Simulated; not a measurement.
# BaMn2P2: which magnetic order is lowest

Wanted: the moments of BaMn2P2 and the energy of each order that was tried.

Calculated with an electronic-structure code; PBEsol; plane-wave spin-polarised DFT, collinear, default PAW files, self-consistent single point.

The experiments to compare with:

“BaMn2P2: Highest magnetic ordering temperature 122-pnictide compound” (2024, arxiv:2402.06432) quotes from earlier work for BaMn2P2, ThCr2Si2-type tetragonal (polycrystalline, earlier work): moment (ordered moment per Mn, G-type AFM) 4.2 ± 0.1 μB [Quoted from earlier neutron work on a polycrystalline sample; measurement temperature not …].

Report form: the programs' logs are mostly left out.

**1. The starting structure**

It takes space group I4/mmm (No. 139, tetragonal). The conventional cell has a = 4.037 Å, b = 4.037 Å, c = 13.061 Å, α = 90.00°, β = 90.00°, γ = 90.00°. Nearest to Ba lie 8 P at 3.41 Å. Nearest to Mn lie 4 P at 2.46 Å. P has 4 Mn at 2.46 Å and 4 Ba at 3.41 Å nearest. Farther neighbours are not listed.

Coordinates:

```cif
data_structure
_symmetry_space_group_name_H-M 'I4/mmm'
_symmetry_Int_Tables_number 139
_cell_length_a 4.0370
_cell_length_b 4.0370
_cell_length_c 13.0610
_cell_angle_alpha 90.000
_cell_angle_beta 90.000
_cell_angle_gamma 90.000
_cell_volume 212.86
loop_
_atom_site_label
_atom_site_type_symbol
_atom_site_symmetry_multiplicity
_atom_site_Wyckoff_symbol
_atom_site_fract_x
_atom_site_fract_y
_atom_site_fract_z
_atom_site_occupancy
Ba1 Ba 2 a 0.00000 0.00000 0.00000 1
Mn1 Mn 4 d 0.00000 0.50000 0.25000 1
P1 P 4 e 0.00000 0.00000 0.35700 1
```

**2. Start 1: ferro ++**

The density is converged from the given moments; the state reached depends on that start.

All moments start parallel, the simplest order.

Contents of input.yaml:

```yaml
crystal:
  lattice:
    - [-2.0185, 2.0185, 6.5305]
    - [2.0185, -2.0185, 6.5305]
    - [2.0185, 2.0185, -6.5305]
  atoms:
    - { symbol: Ba, position: [0.0, 0.0, 0.0] }
    - { symbol: Mn, position: [0.75, 0.25, 0.5], spin: 3.5 }
    - { symbol: Mn, position: [0.25, 0.75, 0.5], spin: 3.5 }
    - { symbol: P, position: [0.357, 0.357, 0.0] }
    - { symbol: P, position: [0.643, 0.643, 0.0] }
magnetization:
  spin_polarized: true
kpoints:
  mp_grid: { grid: [16, 16, 16] }
hamiltonian:
  xc: pbesol
scf:
  occupations: { method: fermi_dirac, width: 0.05 }
  lower_state_search: "off"
checkpoint:
  write: ground.run
  compress: false
  write_wavefunctions: false
  write_every: 100000
```

Launch:

```bash
$ dft run input.yaml --threads 8 --pin off --max-ram 15360MiB --backend cpu --events-out ev --progress --plain --runs-dir out
```

Run time: 39 s. Hardware: 8 threads of Arm Neoverse V2, shared host; peak memory 1.8 GiB; 4.9 min of CPU time.

Site moment by atom:

```csv
atom,site moment (μB)
Ba1,-0.01
Mn2,2.17
Mn3,2.17
P4,-0.10
P5,-0.10
```

The run ends ferromagnetic, with moments up to 2.17 μB.

**3. Order 2, typed as antiferro +−**

Now an order with opposed moments, at the same cutoff and smearing.

Edit input.yaml of step 2 so:

```diff
@@ -8,3 +8,3 @@
     - { symbol: Mn, position: [0.75, 0.25, 0.5], spin: 3.5 }
-    - { symbol: Mn, position: [0.25, 0.75, 0.5], spin: 3.5 }
+    - { symbol: Mn, position: [0.25, 0.75, 0.5], spin: -3.5 }
     - { symbol: P, position: [0.357, 0.357, 0.0] }
@@ -25 +25,6 @@
   write_every: 100000
+output:
+  write_density: true
+  write_potential: true
+  elf: true
+  volumetric_format: npy
```

It took 64 s on 8 threads; peak memory 2 GiB; 8.4 min of CPU time.

Site moment by atom:

```csv
atom,site moment (μB)
Ba1,0.00
Mn2,3.25
Mn3,-3.25
P4,0.00
P5,0.00
```

The run ends antiferromagnetic, with moments up to 3.25 μB, 133 meV an atom below the first run in free energy.

Spin density in the ac plane of the conventional cell at fractional y = 0.000, with atoms of Ba and Mn and P within 0.2 Å of it.

Values in e/Å³, 24 rows by 14 columns, each cell a mean:
```
 0.0  0.0  0.0  0.0  0.0  0.0  0.0  0.0  0.0  0.0  0.0  0.0  0.0  0.0
 0.0  0.0  0.0  0.0  0.0  0.0  0.0  0.0  0.0  0.0  0.0  0.0  0.0  0.0
 0.0  0.0  0.0  0.0  0.0  0.0  0.0  0.0  0.0  0.0  0.0  0.0  0.0  0.0
 0.0  0.0  0.0  0.0  0.0  0.0  0.0  0.1  0.0  0.0  0.0  0.0  0.0  0.0
 0.0  0.0  0.0  0.1  0.1  0.3  0.6  0.7  0.4  0.2  0.1  0.0  0.0  0.0
 0.0  0.0  0.0  0.1  0.3  1.3  3.5  4.7  2.5  0.7  0.2  0.1  0.0  0.0
 0.0  0.0  0.0  0.1  0.2  0.9  2.5  3.3  1.8  0.5  0.1  0.0  0.0  0.0
 0.0  0.0  0.0  0.0  0.0  0.1  0.2  0.3  0.2  0.1  0.0  0.0  0.0  0.0
 0.0  0.0  0.0  0.0  0.0  0.0  0.0  0.0  0.0  0.0  0.0  0.0  0.0  0.0
 0.0  0.0  0.0  0.0  0.0  0.0  0.0  0.0  0.0  0.0  0.0  0.0  0.0  0.0
 0.0  0.0  0.0  0.0  0.0  0.0  0.0  0.0  0.0  0.0  0.0  0.0  0.0  0.0
 0.0  0.0  0.0  0.0  0.0  0.0  0.0  0.0  0.0  0.0  0.0  0.0  0.0  0.0
 0.0  0.0  0.0  0.0  0.0  0.0  0.0  0.0  0.0  0.0  0.0  0.0  0.0  0.0
 0.0  0.0  0.0  0.0  0.0  0.0  0.0  0.0  0.0  0.0  0.0  0.0  0.0  0.0
 0.0  0.0  0.0  0.0  0.0  0.0  0.0  0.0  0.0  0.0  0.0  0.0  0.0  0.0
 0.0  0.0  0.0  0.0  0.0  0.0  0.0 -0.1  0.0  0.0  0.0  0.0  0.0  0.0
 0.0  0.0  0.0  0.0 -0.1 -0.2 -0.5 -0.7 -0.4 -0.2  0.0  0.0  0.0  0.0
 0.0  0.0  0.0 -0.1 -0.3 -1.3 -3.6 -4.7 -2.5 -0.7 -0.2  0.0  0.0  0.0
 0.0  0.0  0.0 -0.1 -0.3 -0.9 -2.4 -3.3 -1.7 -0.6 -0.2 -0.1  0.0  0.0
 0.0  0.0  0.0  0.0 -0.1 -0.2 -0.3 -0.3 -0.2 -0.1 -0.1  0.0  0.0  0.0
 0.0  0.0  0.0  0.0  0.0  0.0  0.0  0.0  0.0  0.0  0.0  0.0  0.0  0.0
 0.0  0.0  0.0  0.0  0.0  0.0  0.0  0.0  0.0  0.0  0.0  0.0  0.0  0.0
 0.0  0.0  0.0  0.0  0.0  0.0  0.0  0.0  0.0  0.0  0.0  0.0  0.0  0.0
 0.0  0.0  0.0  0.0  0.0  0.0  0.0  0.0  0.0  0.0  0.0  0.0  0.0  0.0
```
Columns run along a (4.0 Å), rows up along c (13.1 Å), edges of the conventional cell, whose origin can differ from the input's. Atoms in or near the plane, at fractional coordinates: Ba at (0.00, 0.00), Mn at (0.50, 0.75), Mn at (0.50, 0.25), P at (0.00, 0.36), P at (0.00, 0.64).

Valence density in the ac plane of the conventional cell at fractional y = 0.000, with atoms of Ba and Mn and P within 0.2 Å of it. It is the smooth field of the valence electrons, not physical close to the nuclei.

Values in e/Å³, 24 rows by 14 columns, each cell a mean:
```
 1  1  1  1  0  0  0  0  0  0  0  1  1  1
 1  1  1  0  0  0  0  0  0  0  0  0  1  1
 0  0  0  0  0  0  0  0  0  0  0  0  0  0
 0  0  0  0  0  0  0  0  0  0  0  0  0  0
 0  0  0  0  0  1  2  3  1  1  0  0  0  0
 0  0  0  0  1  5 15 20 11  3  0  0  0  0
 0  0  0  0  1  4 10 14  8  2  1  0  0  0
 0  1  1  0  0  0  1  1  1  0  0  1  1  1
 0  0  1  1  0  0  0  0  0  0  0  1  1  0
 1  1  1  0  0  0  0  0  0  0  0  0  1  1
 0  0  0  0  0  0  0  0  0  0  0  0  0  0
 0  0  0  0  0  0  0  0  0  0  0  0  0  0
 0  0  0  0  0  0  0  0  0  0  0  0  0  0
 0  0  0  0  0  0  0  0  0  0  0  0  0  0
 0  1  1  0  0  0  0  0  0  0  0  1  1  1
 0  0  1  1  0  0  0  0  0  0  0  1  1  0
 1  1  1  0  0  1  2  3  2  1  0  1  1  1
 0  0  0  0  1  5 15 20 11  3  1  0  0  0
 0  0  0  0  1  4 10 14  8  2  0  0  0  0
 0  0  0  0  0  0  1  1  1  0  0  0  0  0
 0  0  0  0  0  0  0  0  0  0  0  0  0  0
 0  0  0  0  0  0  0  0  0  0  0  0  0  0
 1  1  1  0  0  0  0  0  0  0  0  1  1  1
 1  1  1  1  0  0  0  0  0  0  1  1  1  1
```
Columns run along a (4.0 Å), rows up along c (13.1 Å), edges of the conventional cell, whose origin can differ from the input's. Atoms in or near the plane, at fractional coordinates: Ba at (0.00, 0.00), Mn at (0.50, 0.75), Mn at (0.50, 0.25), P at (0.00, 0.36), P at (0.00, 0.64).

ELF in the ac plane of the conventional cell at fractional y = 0.000, with atoms of Ba and Mn and P within 0.2 Å of it. It is the smooth field of the valence electrons, not physical close to the nuclei.

Ten even steps from '0' (0.02) to '9' (0.85), each cell a mean:
```
35996100038984
99851000003689
32100111110123
00011111111100
11111234321111
43212689741234
77632578632467
35874222236874
02797421368951
78997421258997
98863100025789
33210000001233
55421000002345
99975200136899
46997421368985
02797421258950
57863234324786
66522689742356
33212578641123
11111122211111
00011111111000
55310011100245
89973000014898
14896200038972
```
Columns run along a (4.0 Å), rows up along c (13.1 Å), edges of the conventional cell, whose origin can differ from the input's. Atoms in or near the plane, at fractional coordinates: Ba at (0.00, 0.00), Mn at (0.50, 0.75), Mn at (0.50, 0.25), P at (0.00, 0.36), P at (0.00, 0.64).

**4. Order 3, typed as antiferro q=(0,1/2,0) +−+−**

Wavevectors q are in fractions of the reciprocal vectors of the first cell as typed.

The cell is doubled to 10 atoms to hold this order.

input.yaml, the sections that differ from step 3:

```yaml
crystal:
  lattice:
    - [-2.0185, 2.0185, 6.5305]
    - [4.037, -4.037, 13.061]
    - [2.0185, 2.0185, -6.5305]
  atoms:
    - { symbol: Ba, position: [0.0, 0.0, 0.0] }
    - { symbol: Ba, position: [0.0, 0.5, 0.0] }
    - { symbol: Mn, position: [0.75, 0.125, 0.5], spin: 3.5 }
    - { symbol: Mn, position: [0.75, 0.625, 0.5], spin: -3.5 }
    - { symbol: Mn, position: [0.25, 0.375, 0.5], spin: 3.5 }
    - { symbol: Mn, position: [0.25, 0.875, 0.5], spin: -3.5 }
    - { symbol: P, position: [0.357, 0.1785, 0.0] }
    - { symbol: P, position: [0.357, 0.6785, 0.0] }
    - { symbol: P, position: [0.643, 0.3215, 0.0] }
    - { symbol: P, position: [0.643, 0.8215, 0.0] }
kpoints:
  mp_grid: { grid: [16, 8, 16] }
# magnetization, hamiltonian, scf, checkpoint: as in step 3
# output: removed
```

The job ended after 85 s (8 threads; peak memory 7.5 GiB; 11 min of CPU time).

Site moment by atom:

```csv
atom,site moment (μB)
Ba1,0.00
Ba2,0.00
Mn3,3.04
Mn4,-3.04
Mn5,3.04
Mn6,-3.04
P7,-0.03
P8,0.03
P9,-0.03
P10,0.03
```

The run ends antiferromagnetic, with moments up to 3.04 μB, 61.5 meV an atom below the first run in free energy.

**5. Order 4, typed as antiferro q=(0,0,1/2) +−+−**

A self-consistent run from these starting moments shows which magnetic state they lead to.

The cell is doubled to 10 atoms to hold this order.

This run holds the same structure in another cell (b 14.254 → 7.127 Å, c 7.127 → 14.254 Å).

input.yaml, the sections that differ from step 4:

```yaml
crystal:
  lattice:
    - [-2.0185, 2.0185, 6.5305]
    - [2.0185, -2.0185, 6.5305]
    - [4.037, 4.037, -13.061]
  atoms:
    - { symbol: Ba, position: [0.0, 0.0, 0.0] }
    - { symbol: Ba, position: [0.0, 0.0, 0.5] }
    - { symbol: Mn, position: [0.75, 0.25, 0.25], spin: 3.5 }
    - { symbol: Mn, position: [0.75, 0.25, 0.75], spin: -3.5 }
    - { symbol: Mn, position: [0.25, 0.75, 0.25], spin: 3.5 }
    - { symbol: Mn, position: [0.25, 0.75, 0.75], spin: -3.5 }
    - { symbol: P, position: [0.357, 0.357, 0.0] }
    - { symbol: P, position: [0.357, 0.357, 0.5] }
    - { symbol: P, position: [0.643, 0.643, 0.0] }
    - { symbol: P, position: [0.643, 0.643, 0.5] }
kpoints:
  mp_grid: { grid: [16, 16, 8] }
# magnetization, hamiltonian, scf, checkpoint: as in step 4
```

It took 50 s on 8 threads; peak memory 4.9 GiB.

The run ends antiferromagnetic, with moments up to 3.23 μB, 71.8 meV an atom below the first run in free energy.

**6. Energies of the orders**

Lowest of the starts tried; no proof of the ground state. Ranking, by row:

```csv
typed order,final state,order kept,energy over the lowest (meV an atom),energy (meV a magnetic atom),largest moment (μB),net moment (μB a cell),atoms
antiferro +-,antiferromagnetic,yes,0,0,3.249,0,5
"antiferro q=(0,0,1/2) +-+-",antiferromagnetic,yes,61.16,152.9,3.231,0,10
"antiferro q=(0,1/2,0) +-+-",antiferromagnetic,yes,71.46,178.6,3.043,0,10
ferro ++,ferromagnetic,yes,132.9,332.4,2.168,4.34,5
```

**7. Results**

| Quantity | Value |
| --- | --- |
| lowest state found | antiferromagnetic (typed antiferro +−) |
| largest site moment in that state | 3.25 μB |
| net moment a cell in that state | 0 μB |
| next state | antiferromagnetic, 153 meV a magnetic atom higher |

**Reading.** Of the runs that finished, the antiferromagnetic state from the start «antiferro +−» lies lowest, with moments up to 3.25 μB, 153 meV a magnetic atom below the next, another antiferromagnetic state. The moment on Mn2 and its copies runs from 2.17 to 3.25 μB over the orders, so it hangs on the order, and a model of rigid spins is rough.

What this leaves open: Only free energies at a smearing of 0.05 eV are compared; with states at the Fermi level the differences shift at zero width. Only 4 distinct collinear end states were compared; further patterns, canted and longer-period orders are not in the ranking. Computed site moments are spin alone, inside a sphere; measured ones hold the orbital part as well. The cell is a database entry; whether it is the phase that this substance takes at low temperature was not checked, so the results belong to this structure alone. The program's own search for lower states was off in the run that this rests on.

Computed beside measured:

```
        quantity  measured          PBEsol
moment (Mn) (μB)       4.2  3.25 (-22.6 %)
```

Measured values from arxiv:2402.06432 (2024).

How well it matches: The moment is off by -22.6 %. No cell relaxation is part of this session.

[Logs and program files are shortened in this print: banners, set-up blocks, solver, clock and traceback lines can be left out without a mark of their own.]

[Logs are printed without paths, hosts, clocks, repeated set-up lines and the standing remarks that a program may print on its own settings, such as how far it seeks lower states.]

[Hosts, paths, dates, database ids (printed as entryN), source tags and the programs' standing remarks are cut or masked in the printed files.]

[Where a cell is said to come from a database of computed structures, the database is the Materials Project.]
